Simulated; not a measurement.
## Bands by layer and vacuum level of the (100) face of CsCl-type CaIn (slab Ca4In3)

How far below the vacuum do the levels of the (100) face of CsCl-type CaIn (slab Ca4In3) lie, and where along the normal do they sit? Spin–orbit coupling is left out of the bands unless a step names it.

Calculated with an electronic-structure code; DFT, LDA, plane-wave PAW, default files, scalar-relativistic.

### Step 1. Set-up

The structure is cubic, space group Pm-3m (No. 221). Conventional cell: a = 3.843 Å, b = 3.843 Å, c = 3.843 Å, α = 90.00°, β = 90.00°, γ = 90.00°. In has 8 Ca at 3.33 Å nearest. Ca has 8 In at 3.33 Å nearest. Farther neighbours are not listed.

Structure file:

```cif
data_structure
_symmetry_space_group_name_H-M 'Pm-3m'
_symmetry_Int_Tables_number 221
_cell_length_a 3.8434
_cell_length_b 3.8434
_cell_length_c 3.8434
_cell_angle_alpha 90.000
_cell_angle_beta 90.000
_cell_angle_gamma 90.000
_cell_volume 56.77
loop_
_atom_site_label
_atom_site_type_symbol
_atom_site_symmetry_multiplicity
_atom_site_Wyckoff_symbol
_atom_site_fract_x
_atom_site_fract_y
_atom_site_fract_z
_atom_site_occupancy
In1 In 1 b 0.50000 0.50000 0.50000 1
Ca1 Ca 1 a 0.00000 0.00000 0.00000 1
```

### Step 2. The crystal that the slab is cut from

The crystal itself, as given and without relaxation, is the reference for what the surface changes.

File input.yaml:

```yaml
crystal:
  lattice:
    - [3.84336532, 0.0, 0.0]
    - [0.0, 3.84336532, 0.0]
    - [0.0, 0.0, 3.84336532]
  atoms:
    - { symbol: In, position: [0.5, 0.5, 0.5] }
    - { symbol: Ca, position: [0.0, 0.0, 0.0] }
kpoints:
  mp_grid: { grid: [10, 10, 10] }
scf:
  occupations: { method: fermi_dirac, width: 0.05 }
  n_extra_bands: 12
hamiltonian:
  xc: lda
  pseudopotentials: { kind: paw }
output:
  forces: true
  stress: true
  efg: { contact_densities: true }
  dos:
    projected: true
    de: 0.05
    e_range: [-30, 12]
    nscf_kmesh: { grid: [14, 14, 14] }
```

Command:

```console
$ dft run input.yaml --threads 2 --pin off --max-ram 6144MiB --backend cpu --events-out ev --progress --plain --runs-dir out
```

Numbers of over 12 decimals in the logs are rounded to 6 here.

Log:

```text
scf.n_extra_bands = 12 over 12 filled bands (N_el = 23.0): the run solves 24 bands
In: output.efg is read without spin–orbit coupling, which moves field gradients at and beside such atoms by some per cent and up to a factor of two; PAW files take it under magnetization.noncollinear and magnetization.spin_orbit
Engine: dft, aarch64-unknown-linux-gnu
Pseudopotentials: kind: paw
Pseudopotential: In, paw, valence charge 13, recommended cutoff 420 eV (normal), In.paw
Pseudopotential: Ca, paw, valence charge 10, recommended cutoff 420 eV (normal), Ca.paw
Functional definition: SPW92
  exchange = slater_x
  correlation = pw_c
Crystal: 2 atoms, lattice volume = 56.772 Å³
Basis set: ecut = 420 eV, 1141 PW (Γ)
Bands: 24, of which v1, the nominal top of the filled ones, is band 12 counted from 1 (11 counted from 0)
Symmetry: 48 space group operations
Space group: Pm-3m (ITA 221), of the structure as read, at distance tolerance 3.8e-5 Å
k-points: 56 of 1000
Non-local potential: In, projectors of the file, l = 0: 2, l = 1: 2, l = 2: 2, l = 3: 2
Non-local potential: Ca, projectors of the file, l = 0: 3, l = 1: 2, l = 2: 2
PAW form: soft (Blöchl's): semilocal exchange-correlation on the pseudo side does not see the compensation charge
PAW frozen core: In, regenerated for the run's functional, and the local potential with it (the file was generated under x = pbe(κ = 0.804, μ = 0.219515), c = pbe(β = 0.066725))
PAW frozen core: Ca, regenerated for the run's functional, and the local potential with it (the file was generated under x = pbe(κ = 0.804, μ = 0.219515), c = pbe(β = 0.066725))
PAW one-centre angular grid: In, 590 points (default); XC on 64 Gauss nodes
PAW one-centre angular grid: Ca, 110 points (default); XC on 64 Gauss nodes
Initial density: superposition of atomic densities (neutral atoms: chi_scale 0, normalization atom), corrected by the library's trained network
Initial wavefunctions: pseudopotential atomic-orbital guess
Functional: x = slater, c = lda
SCF iter   1: F=—  HF=-7230.864771 eV  |F-HF|=—  |Δ(HF+E_count)|=         —  Δρ=6.79e-3  dr2=1.62e-2  ethr=1.77e-3  ⟨swp⟩=6.8  Hψ=7870  notcnv=0  defer=95
preconditioner: auto → Kerker (q_TF=auto, 2.347 Å⁻¹)  [metal: Δε(μ)=0.033 eV  Ē_g=20.384 eV  σ=0.050 eV  W_gap=0.17  n_scr=18 (ndim 8)  ℏωp=22.6 eV  f_vac=0.000  D(μ)=0.76/eV (n_scr^D=0)]
SCF iter   2: F=—  HF=-7230.860473 eV  |F-HF|=—  |Δ(HF+E_count)|=   4.30e-3  Δρ=2.97e-3  dr2=3.18e-3  ethr=7.02e-5  ⟨swp⟩=2.9  Hψ=2493  notcnv=0  defer=212
SCF iter   3: F=—  HF=-7230.859526 eV  |F-HF|=—  |Δ(HF+E_count)|=   9.47e-4  Δρ=5.59e-4  dr2=1.98e-4  ethr=1.38e-5  ⟨swp⟩=2.1  Hψ=1897  notcnv=0  defer=212
SCF iter   4: F=—  HF=-7230.859487 eV  |F-HF|=—  |Δ(HF+E_count)|=   3.85e-5  Δρ=9.25e-5  dr2=3.38e-6  ethr=8.63e-7  ⟨swp⟩=2.1  Hψ=1284  notcnv=0  defer=212
SCF iter   5: F=—  HF=-7230.859483 eV  |F-HF|=—  |Δ(HF+E_count)|=   3.91e-6  Δρ=3.49e-5  dr2=8.87e-7  ethr=1.47e-8  ⟨swp⟩=2.0  Hψ=1705  notcnv=0  defer=212
SCF iter   6: F=—  HF=-7230.859483 eV  |F-HF|=—  |Δ(HF+E_count)|=   1.37e-7  Δρ=1.34e-5  dr2=1.92e-7  ethr=3.86e-9  ⟨swp⟩=1.5  Hψ=1306  notcnv=0  defer=212
SCF iter   7: F=-7230.859483 eV  HF=-7230.859483 eV  |F-HF|=8.85e-9  |Δ(HF+E_count)|=   4.61e-8  Δρ=2.88e-6  dr2=1.17e-8  ethr=4.35e-10  ⟨swp⟩=9.7  Hψ=6281  notcnv=0
SCF 1 converged in 7 iterations: F = -7230.859483 eV  dr2 = 1.17e-8
  greatest PAW one-centre occupation: 0.996 electrons in one spin orbital (limit 2), on the Ca atom at site 1 (counted from 0), in its partial waves of l = 0
NSCF: frozen V_eff on 120 k-points
SCF converged after 7 iterations
Free energy (F): -7230.859483 eV
Harris-Foulkes:  -7230.859483 eV  (|F-HF|=8.85e-9)
Internal energy: -7230.853241 eV  (E = F + TS)
E sigma→0 (E₀):  -7230.856362 eV
Entropy (-TS):   -0.006242 eV (-3.121 meV/atom)
Fermi energy:    8.227306 eV
--- Per-component energies (eV) ---
  E_band       = -181.477305
  E_kinetic    = 520.146769
  E_local      = -1876.683910  (includes V_loc(G=0)·N_el)
  E_nonlocal   = 435.628137
  E_hartree    = 688.407776
  E_xc         = -349.133426
  E_vxc        = -271.461129  (∫ρ·V_xc dr)
  E_paw        = -4829.420806  (= ΣΔE_a)
  E_vpaw       = -365.920865  (= ΣTr[D̂ρ^β])
  E_aug_tail   = 0.000020  (compensation charges beyond the density's cutoff)
  E_ewald      = -1820.365503
  E_core_change = 0.567702  (= ΣΔE_core)
  E_smearing   = -0.006242  (= −TS)
  E_closure    = -0.000000  (closes the sum)
  Σ components = -7230.859483   (vs F -7230.859483, Δ=0.00e0)
--- Forces (eV/Å), atoms counted from 1 ---
  atom   1  In     0.00000000    -0.00000000     0.00000000
  atom   2  Ca    -0.00000000    -0.00000000     0.00000000
  max |Σ_I F_I| component: 2.52e-29 eV/Å
--- Stress (GPa, compression-positive) ---
       -3.098603       0.000000       0.000000
       -0.000000      -3.098603       0.000000
        0.000000      -0.000000      -3.098603
  P = ⅓ Tr σ = -3.0986 GPa (-30.986 kbar)
--- PAW observables at the nuclei: V_zz in 10²¹ V/m², potentials from the cell's mean, atoms counted from 1 ---
  atom   1  In V_zz =    -0.000000   η = 0.0000   by run symmetry: forbidden
            electrostatic potential = -7936.948604 V   contact ρ = 1128517.095284 e/Å³
  atom   2  Ca V_zz =    +0.000000   η = 0.0000   by run symmetry: forbidden
            electrostatic potential = -2215.197371 V   contact ρ = 40970.740261 e/Å³
--- Band table (eV; the first three rows and the last of 56) ---
  k-point 0: bands = [... 8 lower, -5.9121, 0.8357, 9.4350, 9.4350, 11.2059, 11.2059, 11.2059, 12.2957, ... 8 higher]
  k-point 1: bands = [... 8 lower, -5.9116, 0.9430, 9.0108, 9.4739, 10.9648, 10.9648, 11.0966, 12.2998, ... 8 higher]
  k-point 2: bands = [... 8 lower, -5.9104, 1.2582, 7.8898, 9.5811, 10.5710, 10.5710, 11.3127, 12.3108, ... 8 higher]
  k-point 55: bands = [... 8 lower, -5.8238, 5.6449, 6.9092, 6.9092, 6.9092, 11.7775, 11.7775, 11.7775, ... 8 higher]
```

Elapsed: 6.5 s, on 2 threads of Arm Neoverse V1, shared host; peak memory 0.39 GiB; 12 s of CPU time.

This step gave:

| Item | Value |
| --- | --- |
| free energy | -7230.8595 eV |
| energy at zero smearing | -7230.8564 eV |
| smearing term TS | 0.006242 eV |
| Fermi energy | 8.227 eV |
| symmetry operations | 48 |
| pressure | -3.099 GPa |
| zero of energy | Fermi level |
| share of occupied states in no projected shell | 0.0132 of the occupied states in the window |
| DOS at the Fermi level | 1.034 states/eV/cell |

Simulated valence spectra by photon energy, shown to 13 eV, since a deeper line would dwarf them at some energies; the 100 % can be that line's tail at the edge; this run's widths, added to any smearing of the DOS itself: Gaussian 0.2 eV, Lorentzian 0.05 eV. Intensity against binding energy, zero at the Fermi level; values in % of the maximum within 13 eV:

| binding energy (eV) | 21.2 eV | 150 eV | 400 eV | 1486.7 eV | 9251.7 eV |
| --- | --- | --- | --- | --- | --- |
| -1.0 | 0.437 | 0.624 | 0.842 | 0.628 | 0.257 |
| -0.5 | 1.08 | 1.35 | 1.39 | 1.11 | 0.525 |
| 0.0 | 38.8 | 44.7 | 28.7 | 24.6 | 13.8 |
| 0.5 | 76.5 | 83.2 | 63.3 | 58.5 | 32.8 |
| 1.0 | 83.6 | 85.6 | 77.2 | 75.5 | 42.2 |
| 1.5 | 71.5 | 74.9 | 78.1 | 77.5 | 43.9 |
| 2.0 | 31.7 | 34.9 | 40.0 | 39.7 | 22.6 |
| 2.5 | 18.2 | 20.5 | 24.6 | 24.3 | 13.6 |
| 3.0 | 8.18 | 11.3 | 13.7 | 13.5 | 8.56 |
| 3.5 | 1.92 | 8.61 | 10.0 | 9.80 | 9.24 |
| 4.0 | 3.93 | 19.6 | 22.1 | 21.9 | 21.5 |
| 4.5 | 8.82 | 51.1 | 56.3 | 56.2 | 56.5 |
| 5.0 | 12.2 | 81.2 | 91.2 | 91.4 | 91.9 |
| 5.5 | 10.2 | 84.1 | 96.9 | 96.7 | 96.5 |
| 6.0 | 5.90 | 46.5 | 53.9 | 52.6 | 50.3 |
| 6.5 | 3.65 | 30.2 | 34.8 | 33.0 | 30.3 |
| 7.0 | 1.81 | 17.6 | 20.4 | 18.6 | 16.3 |
| 7.5 | 0.168 | 1.79 | 3.55 | 2.60 | 1.41 |
| 8.0 | 0.0656 | 0.783 | 2.76 | 1.74 | 0.449 |
| 8.5 | 0.0477 | 0.720 | 3.05 | 1.86 | 0.346 |
| 9.0 | 0.0377 | 0.739 | 3.53 | 2.13 | 0.315 |
| 9.5 | 0.0312 | 0.805 | 4.23 | 2.53 | 0.319 |
| 10.0 | 0.0264 | 0.916 | 5.22 | 3.11 | 0.349 |
| 10.5 | 0.0228 | 1.09 | 6.66 | 3.96 | 0.410 |
| 11.0 | 0.0199 | 1.35 | 8.85 | 5.26 | 0.514 |
| 11.5 | - | 1.77 | 12.4 | 7.37 | 0.692 |
| 12.0 | - | 2.50 | 18.7 | 11.1 | 1.02 |
| 12.5 | - | 3.99 | 31.6 | 18.9 | 1.69 |

The spectra weight each projected shell by its atomic cross section (Dirac–Hartree–Slater) and angular factor, for unpolarised light with the analyser at 90° from the beam. Broadening, on top of any smearing of the DOS itself: a Gaussian of 0.2 eV and a Lorentzian of 0.05 eV plus 0 times the binding energy (full widths), Fermi edge at 20 K. Curves are cut 10 eV under the photon energy, above any shell that the free atom's threshold puts out of reach, or at the lower edge of the window: 11.2 eV at 21.2 eV, 23.7 eV at 150 eV, 23.7 eV at 400 eV, 23.7 eV at 1486.7 eV and 23.7 eV at 9251.7 eV. Dipole terms alone, which is rough above 3 keV; no background, satellites or final-state effects.

How the area divides among the shells (%):

| shell | 21.2 eV | 150 eV | 400 eV | 1486.7 eV | 9251.7 eV |
| --- | --- | --- | --- | --- | --- |
| In 5s | 0.5 | 2.3 | 1.2 | 2.3 | 20.8 |
| In 5p | 57.1 | 0.9 | 0.8 | 1.8 | 7.4 |
| In 4d | 0.0 | 17.8 | 69.1 | 78.5 | 58.1 |
| Ca 4s | 2.1 | 0.4 | 0.2 | 0.2 | 0.9 |
| Ca 3p | 0.0 | 77.0 | 28.6 | 17.2 | 12.9 |
| Ca 3d* | 40.2 | 1.6 | 0.1 | 0.0 | 0.0 |

Cross sections used, in Mb an electron:

| shell | 21.2 eV | 150 eV | 400 eV | 1486.7 eV | 9251.7 eV |
| --- | --- | --- | --- | --- | --- |
| In 5s | 0.0079 | 0.016 | 0.0043 | 5.0e-4 | 1.4e-5 |
| In 5p | 0.37 | 0.0050 | 0.0019 | 2.4e-4 | 3.4e-6 |
| In 4d | - | 0.037 | 0.049 | 0.0031 | 8.1e-6 |
| Ca 4s | 0.084 | 0.010 | 0.0021 | 1.7e-4 | 2.2e-6 |
| Ca 3p | - | 0.16 | 0.030 | 0.0011 | 3.2e-6 |
| Ca 3d* | 3.3 | 0.075 | 0.0036 | 3.2e-5 | 1.3e-8 |

At this lattice the functional leaves a pressure of -3.1 GPa, which narrows the bands against the functional's own equilibrium. At the Fermi level the DOS is 1.03 states/eV a cell.

### Step 3. Relaxation

System of this step: Ca4In3. The cell holds 7 atoms: 4 Ca and 3 In. Its edges and angles: a = 3.843 Å, b = 3.843 Å, c = 24.530 Å, α = 90.0°, β = 90.0°, γ = 90.0°. It derives from CaIn. How the cell was made: not stoichiometric; both faces alike. Regions: L1, 1 atom (1 Ca); L2, 1 atom (1 In); L3, 1 atom (1 Ca); mid, 1 atom (1 In); rest, 3 atoms (2 Ca and 1 In). Vacuum lies along c.

The cut or typed positions aren't at rest, and spectra shift with geometry, so the relaxation comes first. 3 atoms are held to stand for the bulk.

File input.yaml:

```yaml
crystal:
  lattice:
    - [3.84336532, 0.0, 0.0]
    - [0.0, 3.84336532, 0.0]
    - [0.0, 0.0, 24.53009596]
  atoms:
    - { symbol: Ca, position: [1.0, 1.0, 0.735019381] }
    - { symbol: In, position: [0.5, 0.5, 0.656679588] }
    - { symbol: Ca, position: [1.0, 1.0, 0.578339794] }
    - { symbol: In, position: [0.5, 0.5, 0.5] }
    - { symbol: Ca, position: [1.0, 1.0, 0.421660206] }
    - { symbol: In, position: [0.5, 0.5, 0.343320412] }
    - { symbol: Ca, position: [1.0, 1.0, 0.264980619] }
kpoints:
  mp_grid: { grid: [8, 8, 1] }
scf:
  occupations: { method: fermi_dirac, width: 0.05 }
  n_extra_bands: 8
hamiltonian:
  xc: lda
  pseudopotentials: { kind: paw }
output:
  forces: true
  write_potential: true
  volumetric_format: []
relax:
  f_tol: 0.03
  max_steps: 45
  constraints: [{ sites: [2, 3, 4] }]
```

Log:

```text
[...]
Crystal: 7 atoms, lattice volume = 362.345 Å³
Basis set: ecut = 420 eV, 7121 PW (Γ)
Bands: 48, of which v1, the nominal top of the filled ones, is band 40 counted from 1 (39 counted from 0)
Symmetry: 16 space group operations
[...]
k-points: 15 of 64
[...]
SCF iter   1: F=—  HF=-23464.257227 eV  |F-HF|=—  |Δ(HF+E_count)|=         —  Δρ=4.65e-3  dr2=8.82e-2  ethr=1.77e-3  ⟨swp⟩=12.2  Hψ=3534  notcnv=0  defer=2
[...]
SCF iter   6: F=-23464.238782 eV  HF=-23464.238784 eV  |F-HF|=1.82e-6  |Δ(HF+E_count)|=   5.42e-6  Δρ=1.94e-5  dr2=3.43e-6  ethr=2.85e-8  ⟨swp⟩=11.7  Hψ=6478  notcnv=0
SCF 1 converged in 6 iterations: F = -23464.238782 eV  dr2 = 3.43e-6
[...]
relax step   1: F+E_penalty+E_count = -23464.23878230 eV  Δ(F+E_penalty+E_count) = +0.000e0 eV  max|allowed force component| = 5.550e-1 eV/Å  Δτ_max = 0.0000 Å  (6 SCF iters, dr2 threshold 2.25e-5 eV, accepted)
[...]
iter 1 solved again at ethr=3.27e-4 eV; its pass at ethr=3.10e-3 eV (dr2=2.58e-1 eV) is discarded
[...]
SCF iter   6: F=-23464.390114 eV  HF=-23464.390115 eV  |F-HF|=6.83e-7  |Δ(HF+E_count)|=   4.44e-6  Δρ=1.38e-5  dr2=1.21e-6  ethr=2.44e-8  ⟨swp⟩=11.5  Hψ=6394  notcnv=0
SCF 2 converged in 6 iterations: F = -23464.390114 eV  dr2 = 1.21e-6
relax step   2: F+E_penalty+E_count = -23464.39011385 eV  Δ(F+E_penalty+E_count) = -1.513e-1 eV  max|allowed force component| = 2.389e-1 eV/Å  Δτ_max = 0.1926 Å  (6 SCF iters, dr2 threshold 1.92e-5 eV, accepted)
SCF iter   1: F=—  HF=-23464.447690 eV  |F-HF|=—  |Δ(HF+E_count)|=         —  Δρ=3.20e-3  dr2=2.93e-1  ethr=2.75e-3  ⟨swp⟩=6.3  Hψ=1994  notcnv=0
[...]
SCF iter   6: F=-23464.417837 eV  HF=-23464.417838 eV  |F-HF|=1.50e-6  |Δ(HF+E_count)|=   3.66e-6  Δρ=1.57e-5  dr2=2.33e-6  ethr=4.51e-9  ⟨swp⟩=9.3  Hψ=5846  notcnv=0
SCF 3 converged in 6 iterations: F = -23464.417837 eV  dr2 = 2.33e-6
relax step   3: F+E_penalty+E_count = -23464.41783683 eV  Δ(F+E_penalty+E_count) = -2.772e-2 eV  max|allowed force component| = 6.441e-2 eV/Å  Δτ_max = 0.1683 Å  (6 SCF iters, dr2 threshold 3.57e-6 eV, accepted)
SCF iter   1: F=—  HF=-23464.421079 eV  |F-HF|=—  |Δ(HF+E_count)|=         —  Δρ=6.76e-4  dr2=1.26e-2  ethr=1.37e-4  ⟨swp⟩=4.7  Hψ=1504  notcnv=0  defer=10
[...]
SCF iter   6: F=-23464.419607 eV  HF=-23464.419607 eV  |F-HF|=2.62e-8  |Δ(HF+E_count)|=   3.33e-7  Δρ=2.82e-6  dr2=5.49e-8  ethr=1.27e-10  ⟨swp⟩=8.3  Hψ=5211  notcnv=0
SCF 4 converged in 6 iterations: F = -23464.419607 eV  dr2 = 5.49e-8
relax step   4: F+E_penalty+E_count = -23464.41960695 eV  Δ(F+E_penalty+E_count) = -1.770e-3 eV  max|allowed force component| = 4.255e-3 eV/Å  Δτ_max = 0.0329 Å  (6 SCF iters, accepted)
NSCF: frozen V_eff on 15 k-points
the band table was solved once a step of the walk had ended and its energy, with any forces and stress, was formed, with the checks that follow a solve (3291 applications of the Hamiltonian). They found nothing against the state; the energy, forces and stress were not computed again (output.eigenvalues in the input reference)
WARN: The output density's exchange-correlation potential varies sharply where the density is thin. Do not read a vacuum level from v_tot or v_xc, or from such a field of the output density. On a cell that repeats whose density bears no net charge and no dipole along the vacuum's axis use v_es (v_loc + v_h of the components); under efield.dipole_correction with no amplitude use v_es + v_field, which holds any externa [...]
SCF converged after 6 iterations
Free energy (F): -23464.419607 eV
[...]
Internal energy: -23464.380297 eV  (E = F + TS)
E sigma→0 (E₀):  -23464.399952 eV
Entropy (-TS):   -0.039310 eV (-5.616 meV/atom)
Fermi energy:    3.301385 eV
[...]
--- Forces (eV/Å), atoms counted from 1 ---
  atom   1  Ca    -0.00000000    -0.00000000    -0.00425547
  atom   2  In    -0.00000000     0.00000000     0.00308968
  atom   3  Ca    -0.00000000     0.00000000    -0.35984531
  atom   4  In    -0.00000000    -0.00000000     0.00000000
  atom   5  Ca     0.00000000     0.00000000     0.35984531
  atom   6  In    -0.00000000     0.00000000    -0.00308968
  atom   7  Ca     0.00000000    -0.00000000     0.00425547
  max |Σ_I F_I| component: 1.73e-17 eV/Å
--- Band table (eV; the first three rows and the last of 15) ---
  k-point 0: bands = [... 36 lower, 2.6521, 3.5576, 4.0729, 4.3894, 4.4207, 4.4850, 4.7844, 4.9499, ... 4 higher]
  k-point 1: bands = [... 36 lower, 2.7376, 3.6082, 3.8485, 3.8751, 4.2084, 4.3219, 4.5449, 4.9013, ... 4 higher]
  k-point 2: bands = [... 36 lower, 2.3624, 2.4362, 3.2243, 3.2316, 4.0139, 4.4443, 4.6717, 4.8962, ... 4 higher]
  k-point 14: bands = [... 36 lower, 1.8277, 1.8277, 2.0827, 2.0827, 2.2728, 3.6743, 4.0933, 4.5856, ... 4 higher]
--- Relaxed structure (4 steps of the walk, 4 accepted, 0 SCFs on fresh bases) ---
  F+E_penalty+E_count = -23464.41960695 eV   max|allowed force component| = 4.255e-3 eV/Å
  atoms:
    - { symbol: Ca, position: [1.0, 1.0, 0.721649] }
    - { symbol: In, position: [0.5, 0.5, 0.654522] }
    - { symbol: Ca, position: [1.0, 1.0, 0.578340] }
    - { symbol: In, position: [0.5, 0.5, 0.500000] }
    - { symbol: Ca, position: [1.0, 1.0, 0.421660206] }
    - { symbol: In, position: [0.5, 0.5, 0.345478] }
    - { symbol: Ca, position: [1.0, 1.0, 0.278351] }
```

Elapsed: 30 s, on 2 threads; peak memory 0.63 GiB; 60 s of CPU time.

The steps of the relaxation:

| step | energy less that of the first step (eV) | largest force component (eV/Å) |
| --- | --- | --- |
| 1 | 0.0000 | 0.5550 |
| 2 | -0.1513 | 0.2389 |
| 3 | -0.1791 | 0.0644 |
| 4 | -0.1808 | 0.0043 |

Forces are held to the 16 operations that the run works with; a distortion that breaks them can't arise in this run.

The atoms that moved most (Å):

| atom | dx | dy | dz | length |
| --- | --- | --- | --- | --- |
| Ca7 | 0.000 | 0.000 | 0.328 | 0.328 |
| Ca1 | 0.000 | 0.000 | -0.328 | 0.328 |
| In6 | 0.000 | 0.000 | 0.053 | 0.053 |
| In2 | 0.000 | 0.000 | -0.053 | 0.053 |

The relaxed structure:

```cif
data_structure
_symmetry_space_group_name_H-M 'P 1'
_symmetry_Int_Tables_number 1
_cell_length_a 3.8434
_cell_length_b 3.8434
_cell_length_c 24.5301
_cell_angle_alpha 90.000
_cell_angle_beta 90.000
_cell_angle_gamma 90.000
_cell_volume 362.35
loop_
_atom_site_label
_atom_site_type_symbol
_atom_site_fract_x
_atom_site_fract_y
_atom_site_fract_z
_atom_site_occupancy
Ca1 Ca 0.00000 0.00000 0.72165 1
In2 In 0.50000 0.50000 0.65452 1
Ca3 Ca 0.00000 0.00000 0.57834 1
In4 In 0.50000 0.50000 0.50000 1
Ca5 Ca 0.00000 0.00000 0.42166 1
In6 In 0.50000 0.50000 0.34548 1
Ca7 Ca 0.00000 0.00000 0.27835 1
```

Numbers from this step:

* free energy: -23464.4196 eV
* energy at zero smearing: -23464.4000 eV
* smearing term TS: 0.03931 eV
* Fermi energy: 3.301 eV
* symmetry operations: 16
* work function, upper face: 2.871 eV
* work function, lower face: 2.871 eV

The relaxation ends 26 meV an atom lower, with a largest force component of 0.0043 eV/Å on the free atoms.

[end of part 1 of 3]

[Logs are printed without paths, hosts, clocks, repeated set-up lines and the standing remarks that a program may print on its own settings, such as how far it seeks lower states.]

[Hosts, paths, dates, database ids (printed as entryN), source tags and the programs' standing remarks are cut or masked in the printed files.]

[Maps of the electrostatic potential energy from the program leave out the sawtooth potential of an applied field or a dipole correction, so their vacuum need not be flat; work functions include it.]
